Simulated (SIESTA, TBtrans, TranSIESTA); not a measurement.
# 4 layers of MgO(001) between Fe(100) leads: electron transport, part 5 of 6

The experiment to be met: epitaxial Fe/MgO/Fe(001) junctions reach 405 % at room temperature with 1.50 nm of MgO and 914 % at 3 K with 2.18 nm (Exceeding 400% tunnel magnetoresistance at room temperature in epitaxial Fe/MgO/Fe(001) junctions (2021), arXiv 2011.08739). Aim: the magnetoresistance of 4 layers of MgO(001) between Fe(100) leads. The current runs along the third cell vector; the first and last atoms are layers of the leads.

SIESTA 5.4.2, TranSIESTA 5.4.2 and TBtrans 5.4.2; PBE, numerical atomic orbitals (SZP), PseudoDojo norm-conserving files converted to PSML; Green functions with half-infinite leads (the session's first sound run).

So far, conductance (G₀): step 4 (transmission at zero bias, case parallel) 0.00393.

### 8. Transmission and current under bias, case parallel, bias 0.5 V

This step: PBE, numerical atomic orbitals (SZP), PseudoDojo norm-conserving files converted to PSML; open system by non-equilibrium Green functions (TBtrans 5.4.2).

Input file TBT.fdf:

```
TS.Voltage 0.5 eV
%block TBT.k
  18 0 0 0.0
  0 18 0 0.0
  0 0 1 0.0
%endblock TBT.k
%block TBT.Contour.line
  from -1.02 eV to 1.02 eV
  delta 0.04 eV
  method mid-rule
%endblock TBT.Contour.line
TBT.T.Bulk true
TBT.DOS.Gf true
TBT.T.Eig 0
TBT.Elecs.Eta 0.0001 eV
%include DEV.fdf
```

On the command line:

```sh
$ OMP_NUM_THREADS=1 mpirun -n 4 tbtrans TBT.fdf > parallel.tbt0.5.out
```

The log of the run:

```text
[set-up: chosen lines alone; mixer, timer, moment and ruler lines and repeats of a warning are left out throughout]
                           *  WELCOME TO TBtrans  *
reinit: Reading from file TBT.fdf
reinit: System Label: DEV
tbt: Number of transport k-points = 164
tbt: Electronic temperature (reference)             =  300.0000 K
tbt: Voltage                                        =    0.5000 Volts
tbt:           >> Electrodes <<
tbt: >> Left
tbt:   Chemical shift                               =    0.250000 eV
[...]
Left principal cell is perfect!
 Right principal cell is perfect!
Region (12): [A]-device
  [ 7 -- 18 ]
  [ 1 -- 6 ]
  [ 19 -- 24 ]
  [ 14 -- 18 ]
Region (3): [TRI] device region
tbt: [memory] sum of electrode and sparse: 6.787 MB
tbt: Estimated file size of DEV.TBT_UP.nc: 8.912 MB
[...]
Currents (ensure entire Fermi function window):
Left -> Right, V [V] / I [A]: 0.500000     V / 0.963522E-07 A
Left -> Right, V [V] / P [W]: 0.500000     V / -.226598E-07 W
[...]
tbt: Estimated file size of DEV.TBT_DN.nc: 8.912 MB
[...]
Currents (ensure entire Fermi function window):
Left -> Right, V [V] / I [A]: 0.500000     V / 0.986266E-09 A
Left -> Right, V [V] / P [W]: 0.500000     V / -.286591E-09 W
```

Run time: 3.5 min. Hardware: 4 MPI ranks of Arm Neoverse V1, shared host; peak memory 0.27 GiB.

Each spin; bias 0.5 V. Transmission against energy, zero at the mean Fermi level:

| energy (eV) | up | down |
| --- | --- | --- |
| -1.000 | 0.00113 | 2.2e-4 |
| -0.960 | 0.0142 | 2.0e-4 |
| -0.880 | 0.00184 | 1.6e-4 |
| -0.840 | 0.00229 | 1.4e-4 |
| -0.800 | 0.00239 | 1.2e-4 |
| -0.720 | 0.00258 | 9.5e-5 |
| -0.680 | 0.00267 | 8.0e-5 |
| -0.640 | 0.00281 | 6.2e-5 |
| -0.560 | 0.00308 | 5.1e-5 |
| -0.520 | 0.00323 | 5.2e-5 |
| -0.440 | 0.00351 | 5.4e-5 |
| -0.400 | 0.00366 | 6.6e-5 |
| -0.360 | 0.00380 | 7.6e-5 |
| -0.280 | 0.00406 | 1.6e-4 |
| -0.240 | 0.00420 | 1.5e-4 |
| -0.200 | 0.00433 | 8.8e-5 |
| -0.120 | 0.00459 | 3.5e-5 |
| -0.080 | 0.00471 | 3.3e-5 |
| -0.040 | 0.00484 | 2.9e-5 |
| 0.000 | 0.00497 | 2.2e-5 |
| 0.040 | 0.00510 | 1.7e-5 |
| 0.080 | 0.00522 | 1.3e-5 |
| 0.120 | 0.00536 | 1.8e-4 |
| 0.200 | 0.00562 | 2.1e-5 |
| 0.240 | 0.00575 | 2.2e-5 |
| 0.280 | 0.00589 | 4.0e-5 |
| 0.360 | 0.00617 | 2.6e-5 |
| 0.400 | 0.00631 | 2.9e-5 |
| 0.440 | 0.00645 | 3.3e-5 |
| 0.520 | 0.00675 | 4.0e-5 |
| 0.560 | 0.00692 | 4.5e-5 |
| 0.640 | 0.00722 | 5.6e-5 |
| 0.680 | 0.00738 | 6.3e-5 |
| 0.720 | 0.00754 | 6.7e-5 |
| 0.800 | 0.00788 | 1.2e-4 |
| 0.840 | 0.00806 | 1.6e-4 |
| 0.880 | 0.00823 | 1.9e-4 |
| 0.960 | 0.00860 | 3.2e-4 |
| 1.000 | 0.00879 | 4.5e-4 |

The current is 97.3 nA for both spins, so I/V is 0.00251 G0. TBtrans prints each spin apart. By hand: Landauer's sum over the window from -0.25 to 0.25 eV: T (mean of the spins) at five even points is 0.00216, 0.00231, 0.00249, 0.00276, 0.00291, Simpson's rule gives a mean of 0.00253, and I ≈ 77.48 µS × 0.00253 × 0.5 V = 97.9 nA, with sharp Fermi edges.

### 9. The I-V curve, case parallel

This step: PBE, numerical atomic orbitals (SZP), PseudoDojo norm-conserving files converted to PSML; open system by non-equilibrium Green functions (SIESTA post-processed).

The currents of all voltages are gathered, beside the estimate that a fixed zero-bias T(E) would give.

Table of current through one cell, both spins by bias:

| bias (V) | self-consistent (nA) | from the zero-bias transmission (nA) |
| --- | --- | --- |
| 0.000 | 0 | 0 |
| 0.250 | 49.2 | 73.9 |
| 0.500 | 97.3 | 127 |

### 10. The second electrode, moments turned, case antiparallel

This step: PBE, numerical atomic orbitals (SZP), PseudoDojo norm-conserving files converted to PSML; periodic bulk run (SIESTA 5.4.2).

System of this step: principal layer of the right lead, moments turned. Symmetry: Im-3m, No. 229, cubic system. Conventional cell: a = 2.830 Å, b = 2.830 Å, c = 2.830 Å, α = 90.00°, β = 90.00°, γ = 90.00°. Nearest to Fe lie 8 Fe at 2.45 Å.

With opposed moments the two leads differ, so the upper one needs an electrode run of its own, started with the moments turned.

Input file ELECR.fdf:

```
SystemLabel ELECR
NumberOfAtoms 6
NumberOfSpecies 3
%block ChemicalSpeciesLabel
  1 26 Fe
  2 8 O
  3 12 Mg
%endblock ChemicalSpeciesLabel
LatticeConstant 1.0 Ang
%block LatticeVectors
  2.830000 0.000000 0.000000
  0.000000 2.830000 0.000000
  0.000000 0.000000 8.490000
%endblock LatticeVectors
AtomicCoordinatesFormat Ang
%block AtomicCoordinatesAndAtomicSpecies
  0.000000 0.000000 0.707500 1
  1.415000 1.415000 2.122500 1
  0.000000 0.000000 3.537500 1
  1.415000 1.415000 4.952500 1
  0.000000 0.000000 6.367500 1
  1.415000 1.415000 7.782500 1
%endblock AtomicCoordinatesAndAtomicSpecies
%block DM.InitSpin
  1 -2.50
  2 -2.50
  3 -2.50
  4 -2.50
  5 -2.50
  6 -2.50
%endblock DM.InitSpin
XC.Functional GGA
XC.Authors PBE
PAO.BasisSize SZP
PAO.EnergyShift 0.01 Ry
PAO.SplitNorm 0.15
Mesh.Cutoff 300 Ry
ElectronicTemperature 300 K
Spin polarized
MaxSCFIterations 200
SCF.MustConverge true
SCF.DM.Tolerance 0.0001
SCF.H.Tolerance 0.001 eV
SCF.Mixer.Method Pulay
SCF.Mixer.Weight 0.05
SCF.Mixer.History 10
WriteMullikenPop 1
%block kgrid.MonkhorstPack
  10 0 0 0.0
  0 10 0 0.0
  0 0 12 0.0
%endblock kgrid.MonkhorstPack
Diag.ParallelOverK true
TS.HS.Save true
TS.DE.Save true
```

On the command line:

```sh
$ OMP_NUM_THREADS=1 mpirun -n 4 siesta ELECR.fdf > antiparallel.lead2.out
```

The log of the run:

```text
[set-up: chosen lines alone; mixer, timer, moment and ruler lines and repeats of a warning are left out throughout]
                           *  WELCOME TO SIESTA  *
reinit: Reading from file ELECR.fdf
reinit: System Label: ELECR
Semicore shell(s) with  8 electrons included in the valence for Fe
Semicore shell(s) with  8 electrons included in the valence for Mg
# WARNING: This information might be incomplete!
siesta: System type = bulk
initatomlists: Number of atoms, orbitals, and projectors:      6    78   108
redata: Spin configuration                          = collinear
redata: Mesh Cutoff                                 =   300.0000 Ry
redata: Max. number of SCF Iter                     =      200
Total number of electrons:    96.000000
siesta: k-grid: Number of k-points = 660
Attempting to read DM from file... Failed...
InitMesh: MESH = 30 x 30 x 90 = 81000
InitMesh: Mesh cutoff (required, used) =   300.000   310.579 Ry
[...]
iscf     Eharris(eV)        E_KS(eV)     FreeEng(eV)     dDmax    Ef(eV) dHmax(eV)
   scf:    1   -20419.090924   -20449.811251   -20449.823120  0.896636 -2.152376  6.772622
   scf:    2   -20451.669290   -20450.753535   -20450.765372  0.015011 -2.371449  6.086415
   scf:    3   -20456.165878   -20454.709332   -20454.722954  0.114936 -4.292566  0.349335
   scf:    4   -20454.660413   -20454.685937   -20454.699814  0.002673 -4.338541  0.462130
   scf:    5   -20454.861931   -20454.778196   -20454.790632  0.020664 -4.174720  0.087600
   scf:    6   -20454.766996   -20454.773615   -20454.786085  0.004013 -4.122147  0.178266
   scf:    7   -20454.784018   -20454.779689   -20454.792180  0.005648 -4.169346  0.019941
   scf:    8   -20454.779708   -20454.779745   -20454.792201  0.000664 -4.159598  0.032941
   scf:    9   -20454.780692   -20454.780166   -20454.792570  0.001902 -4.159642  0.013334
   scf:   10   -20454.780093   -20454.780135   -20454.792527  0.000218 -4.156030  0.023987
   scf:   11   -20454.780173   -20454.780168   -20454.792576  0.000295 -4.161417  0.007571
   scf:   12   -20454.780281   -20454.780212   -20454.792615  0.001040 -4.159159  0.005643
   scf:   13   -20454.780208   -20454.780211   -20454.792619  0.000081 -4.160729  0.000404
SCF Convergence by DM+H criterion
max |DM_out - DM_in|         :     0.0000807984
max |H_out - H_in|      (eV) :     0.0004036741
SCF cycle converged after 13 iterations
[...]
siesta: E_KS(eV) =           -20454.7802
[...]
Max    0.000000    constrained
[...]
siesta: Final energy (eV):
siesta:  Band Struct. =   -3445.798963
siesta:       Kinetic =    9469.962287
siesta:       Hartree =    5050.785949
siesta:         Edftu =       0.000000
siesta:       Eso     =       0.000000
siesta:    Ext. field =       0.000000
siesta:         Exch. =   -2753.308846
siesta:         Corr. =    -157.732178
siesta:     Bulk bias =       0.000000
siesta:   Exch.-corr. =   -2911.041024
siesta:  Ion-electron =  -20092.945473
siesta:       Ion-ion =  -11971.541950
siesta:       Ekinion =       0.000000
siesta: D3 dispersion =       0.000000
siesta:         Total =  -20454.780211
siesta:         Fermi =      -4.160729
[...]
WARNING: BASIS_ENTHALPY and BASIS_HARRIS_ENTHALPY files are deprecated. They will be removed in future releases.
[...]
Mulliken Atomic Populations:
Atom #   charge [q] valence [e]      Sz [e]  Species
     1     0.000000   16.000000   -2.143884  Fe
     2     0.000000   16.000000   -2.143884  Fe
     3     0.000000   16.000000   -2.143884  Fe
     4    -0.000000   16.000000   -2.143884  Fe
     5    -0.000000   16.000000   -2.143884  Fe
     6    -0.000000   16.000000   -2.143884  Fe
-------------------------------------------
 Total    -0.000000              -12.863305
[...]
Job completed
Job completed
```

Wall time 35 s (4 MPI ranks); peak memory 0.73 GiB.

Numbers from this step:

```yaml
orbitals: 78
```

Mulliken moment by atom:

| atom | Mulliken moment (μB) |
| --- | --- |
| Fe1 | -2.14 |
| Fe2 | -2.14 |
| Fe3 | -2.14 |
| Fe4 | -2.14 |
| Fe5 | -2.14 |
| Fe6 | -2.14 |

### 11. The junction at zero bias, case antiparallel

This step: PBE, numerical atomic orbitals (SZP), PseudoDojo norm-conserving files converted to PSML; open system by non-equilibrium Green functions (TranSIESTA 5.4.2).

System of this step: 4 layers of MgO(001) between Fe(100) leads, antiparallel. The cell holds 24 atoms: 16 Fe, 4 O and 4 Mg. Cell: a = 2.830 Å, b = 2.830 Å, c = 31.845 Å, α = 90.0°, β = 90.0°, γ = 90.0°. Regions: left electrode layer, 6 atoms (6 Fe); scattering region, 12 atoms (4 Fe, 4 O and 4 Mg); right electrode layer, 6 atoms (6 Fe). The structure's axis is c.

Changed here: antiparallel.

Input file DEV.fdf:

```
SystemLabel DEV
NumberOfAtoms 24
NumberOfSpecies 3
%block ChemicalSpeciesLabel
  1 26 Fe
  2 8 O
  3 12 Mg
%endblock ChemicalSpeciesLabel
LatticeConstant 1.0 Ang
%block LatticeVectors
  2.830000 0.000000 0.000000
  0.000000 2.830000 0.000000
  0.000000 0.000000 31.845000
%endblock LatticeVectors
AtomicCoordinatesFormat Ang
%block AtomicCoordinatesAndAtomicSpecies
  0.000000 0.000000 0.707500 1
  1.415000 1.415000 2.122500 1
  0.000000 0.000000 3.537500 1
  1.415000 1.415000 4.952500 1
  0.000000 0.000000 6.367500 1
  1.415000 1.415000 7.782500 1
  0.000000 0.000000 9.197500 1
  1.415000 1.415000 10.612500 1
  1.415000 1.415000 12.772500 2
  0.000000 0.000000 12.772500 3
  0.000000 0.000000 14.872500 2
  1.415000 1.415000 14.872500 3
  1.415000 1.415000 16.972500 2
  0.000000 0.000000 16.972500 3
  0.000000 0.000000 19.072500 2
  1.415000 1.415000 19.072500 3
  0.000000 0.000000 21.232500 1
  1.415000 1.415000 22.647500 1
  0.000000 0.000000 24.062500 1
  1.415000 1.415000 25.477500 1
  0.000000 0.000000 26.892500 1
  1.415000 1.415000 28.307500 1
  0.000000 0.000000 29.722500 1
  1.415000 1.415000 31.137500 1
%endblock AtomicCoordinatesAndAtomicSpecies
%block DM.InitSpin
  1 2.50
  2 2.50
  3 2.50
  4 2.50
  5 2.50
  6 2.50
  7 2.50
  8 2.50
  17 -2.50
  18 -2.50
  19 -2.50
  20 -2.50
  21 -2.50
  22 -2.50
  23 -2.50
  24 -2.50
%endblock DM.InitSpin
XC.Functional GGA
XC.Authors PBE
PAO.BasisSize SZP
PAO.EnergyShift 0.01 Ry
PAO.SplitNorm 0.15
Mesh.Cutoff 300 Ry
ElectronicTemperature 300 K
Spin polarized
MaxSCFIterations 200
SCF.MustConverge true
SCF.DM.Tolerance 0.002
SCF.H.Tolerance 0.03 eV
TS.SCF.DM.Tolerance 0.0001
TS.SCF.H.Tolerance 2.205e-04 Ry
SCF.Mixer.Method Pulay
SCF.Mixer.Weight 0.05
SCF.Mixer.History 10
WriteMullikenPop 1
%block kgrid.MonkhorstPack
  10 0 0 0.0
  0 10 0 0.0
  0 0 2 0.0
%endblock kgrid.MonkhorstPack
%block TS.Elecs
  Left
  Right
%endblock TS.Elecs
%block TS.Elec.Left
  HS ELEC.TSHS
  DM-init bulk
  chemical-potential Left
  semi-inf-direction -A3
  electrode-position 1
  bulk true
  Eta 0.0001 eV
  Out-of-core true
  tbt.Out-of-core false
%endblock TS.Elec.Left
%block TS.Elec.Right
  HS ELECR.TSHS
  DM-init bulk
  chemical-potential Right
  semi-inf-direction +A3
  electrode-position end -1
  bulk true
  Eta 0.0001 eV
  Out-of-core true
  tbt.Out-of-core false
%endblock TS.Elec.Right
%block TS.ChemPots
  Left
  Right
%endblock TS.ChemPots
%block TS.ChemPot.Left
  mu V/2
  contour.eq
    begin
      C-Left
      T-Left
    end
%endblock TS.ChemPot.Left
%block TS.Contour.C-Left
  part circle
  from -110.0 eV + V/2 to -10 kT + V/2
  points 40
  method g-legendre
%endblock TS.Contour.C-Left
%block TS.Contour.T-Left
  part tail
  from prev to inf
  points 10
  method g-fermi
%endblock TS.Contour.T-Left
%block TS.ChemPot.Right
  mu -V/2
  contour.eq
    begin
      C-Right
      T-Right
    end
%endblock TS.ChemPot.Right
%block TS.Contour.C-Right
  part circle
  from -110.0 eV - V/2 to -10 kT - V/2
  points 40
  method g-legendre
%endblock TS.Contour.C-Right
%block TS.Contour.T-Right
  part tail
  from prev to inf
  points 10
  method g-fermi
%endblock TS.Contour.T-Right
TS.Elecs.Neglect.Principal true
TS.Contours.Eq.Pole 2.5 eV
%block TS.Contours.nEq
  neq
%endblock TS.Contours.nEq
%block TS.Contour.nEq.neq
  part line
  from -|V|/2 - 5 kT to |V|/2 + 5 kT
  delta 0.02 eV
  method mid-rule
%endblock TS.Contour.nEq.neq
Diag.ParallelOverK true
SaveElectrostaticPotential true
DM.UseSaveDM true
SolutionMethod transiesta
TS.Voltage 0 eV
TS.SCF.dQ.Converge false
TS.Contours.nEq.Eta 0.005 eV
```

On the command line:

```sh
$ OMP_NUM_THREADS=1 mpirun -n 4 siesta DEV.fdf > antiparallel.scf0.out
```

The log of the run:

```text
[...]
initatomlists: Number of atoms, orbitals, and projectors:     24   276   372
siesta: k-grid: Number of k-points = 116
ts: Voltage                                         =    0.0000 Volts
Attempting to read DM, EDM from TSDE file... Failed...
Attempting to read DM from file... Failed...
InitMesh: MESH = 30 x 30 x 360 = 324000
[...]
iscf     Eharris(eV)        E_KS(eV)     FreeEng(eV)     dDmax    Ef(eV) dHmax(eV)
[...]
ts-scf:   37   -79429.442018   -79429.443439   -79429.443439  0.000068 -3.901980  0.003389
[...]
ts-scf:   39   -79429.415873   -79429.433421   -79429.433421  0.000280 -3.901980  0.017684
ts-q:   127.612    95.568     0.423    95.568     0.423  0.250E-01  0.119E-04
ts-scf:   40   -79429.461596   -79429.447349   -79429.447349  0.000072 -3.901980  0.001202
[...]
SCF Convergence by DM+H criterion
max |DM_out - DM_in|         :     0.0000722350
max |H_out - H_in|      (eV) :     0.0012022951
     Q(TS) - Q(dev)          :     0.0250373867
SCF cycle converged after 40 iterations
Total charge                  [Q]  :    160.01252    160.01251    320.02504
Excess charge                [dQ]  :  2.50374E-02
siesta:         Total =  -62814.837733
siesta:         Fermi =      -3.901980
Job completed
```

Wall time 11 min (4 MPI ranks); peak memory 1 GiB.

Numbers from this step:

| Property | Result |
| --- | --- |
| orbitals | 276 |
| excess charge of the open region | 0.025 e |

Mulliken moment by atom:

| atom | Mulliken moment (μB) |
| --- | --- |
| Fe1 | 2.14 |
| Fe2 | 2.14 |
| Fe3 | 2.14 |
| Fe4 | 2.14 |
| Fe5 | 2.16 |
| Fe6 | 2.20 |
| Fe7 | 2.55 |
| Fe8 | 3.07 |
| O9 | 0.04 |
| Mg10 | -0.08 |
| O11 | 0.00 |
| Mg12 | 0.01 |
| O13 | 0.00 |
| Mg14 | -0.01 |
| O15 | -0.04 |
| Mg16 | 0.08 |
| Fe17 | -3.07 |
| Fe18 | -2.55 |
| Fe19 | -2.20 |
| Fe20 | -2.16 |
| Fe21 | -2.14 |
| Fe22 | -2.14 |
| Fe23 | -2.14 |
| Fe24 | -2.14 |

The open region is not held to a fixed charge; it ends 0.025 electron over neutrality, which is small. The largest force on an atom between the electrode layers and over 3 Å from them is 1.4 eV/Å, so this geometry lies well off its minimum at this level.

### 12. Transmission at zero bias, case antiparallel

This step: PBE, numerical atomic orbitals (SZP), PseudoDojo norm-conserving files converted to PSML; open system by non-equilibrium Green functions (TBtrans 5.4.2).

Changes to TBT.fdf since step 8:

```diff
@@ -1,2 +1,2 @@
-TS.Voltage 0.5 eV
+TS.Voltage 0 eV
 %block TBT.k
```

On the command line:

```sh
$ OMP_NUM_THREADS=1 mpirun -n 4 tbtrans TBT.fdf > antiparallel.tbt0.out
```

The log of the run:

```text
[set-up: chosen lines alone; mixer, timer, moment and ruler lines and repeats of a warning are left out throughout]
                           *  WELCOME TO TBtrans  *
reinit: Reading from file TBT.fdf
reinit: System Label: DEV
tbt: Number of transport k-points = 164
tbt: Electronic temperature (reference)             =  300.0000 K
tbt: No applied bias
tbt:           >> Electrodes <<
tbt: >> Left
tbt:   Chemical shift                               =    0.000000 eV
tbt:   Electronic temperature                       =  300.000000 K
[...]
Left principal cell is perfect!
 Right principal cell is perfect!
Region (12): [A]-device
  [ 7 -- 18 ]
  [ 1 -- 6 ]
  [ 19 -- 24 ]
  [ 14 -- 18 ]
Region (3): [TRI] device region
tbt: [memory] sum of electrode and sparse: 6.787 MB
tbt: Estimated file size of DEV.TBT_UP.nc: 8.912 MB
[...]
Currents (ensure entire Fermi function window):
Left -> Right, V [V] / I [A]:  0.00000     V /  0.00000     A
Left -> Right, V [V] / P [W]:  0.00000     V /  0.00000     W
[...]
tbt: Estimated file size of DEV.TBT_DN.nc: 8.912 MB
[...]
Currents (ensure entire Fermi function window):
Left -> Right, V [V] / I [A]:  0.00000     V /  0.00000     A
Left -> Right, V [V] / P [W]:  0.00000     V /  0.00000     W
```

Run time: 3.7 min. Hardware: 4 MPI ranks; peak memory 0.27 GiB.

This step gave:

```
transmission of spin up   : 9.93e-5
transmission of spin down : 9.94e-5
conductance               : 1.03e-4 G₀
conductance per area      : 9.92e10 S/m²
```

Each spin. Table of transmission by energy, zero at the Fermi level:

| energy (eV) | up | down |
| --- | --- | --- |
| -1.000 | 1.3e-4 | 1.3e-4 |
| -0.920 | 6.4e-5 | 6.4e-5 |
| -0.880 | 7.8e-5 | 7.8e-5 |
| -0.800 | 5.8e-5 | 5.8e-5 |
| -0.720 | 5.8e-5 | 5.8e-5 |
| -0.640 | 6.0e-5 | 6.0e-5 |
| -0.600 | 5.8e-5 | 5.8e-5 |
| -0.520 | 6.9e-5 | 6.9e-5 |
| -0.440 | 6.9e-5 | 6.9e-5 |
| -0.360 | 8.8e-5 | 8.8e-5 |
| -0.320 | 8.8e-5 | 8.8e-5 |
| -0.240 | 6.0e-5 | 6.0e-5 |
| -0.160 | 4.8e-5 | 4.8e-5 |
| -0.120 | 4.4e-5 | 4.4e-5 |
| -0.040 | 8.2e-5 | 8.2e-5 |
| 0.000 | 9.9e-5 | 9.9e-5 |
| 0.040 | 1.3e-4 | 1.3e-4 |
| 0.120 | 1.0e-4 | 1.0e-4 |
| 0.160 | 0.00223 | 0.00259 |
| 0.240 | 1.6e-4 | 1.6e-4 |
| 0.320 | 2.1e-4 | 2.1e-4 |
| 0.360 | 2.3e-4 | 2.3e-4 |
| 0.440 | 2.8e-4 | 2.8e-4 |
| 0.520 | 4.0e-4 | 4.0e-4 |
| 0.600 | 5.8e-4 | 5.8e-4 |
| 0.640 | 6.4e-4 | 6.4e-4 |
| 0.720 | 7.6e-4 | 7.6e-4 |
| 0.800 | 0.00103 | 0.00103 |
| 0.880 | 0.00122 | 0.00122 |
| 0.920 | 0.00132 | 0.00132 |
| 1.000 | 0.00159 | 0.00159 |

The conductance is 1.0e-4 G0, 0.026 times that of the case parallel. Per area that is a resistance of 10.1 Ω µm².

(Part 5 of 6 ends here.)

[Logs are printed without paths, hosts, clocks, repeated set-up lines and the standing remarks that a program may print on its own settings, such as how far it seeks lower states.]

[Hosts, paths, dates, database ids (printed as entryN), source tags and the programs' standing remarks are cut or masked in the printed files.]

[The hand estimate by Mott's formula is printed only where it lies within 25 % of the full integral.]
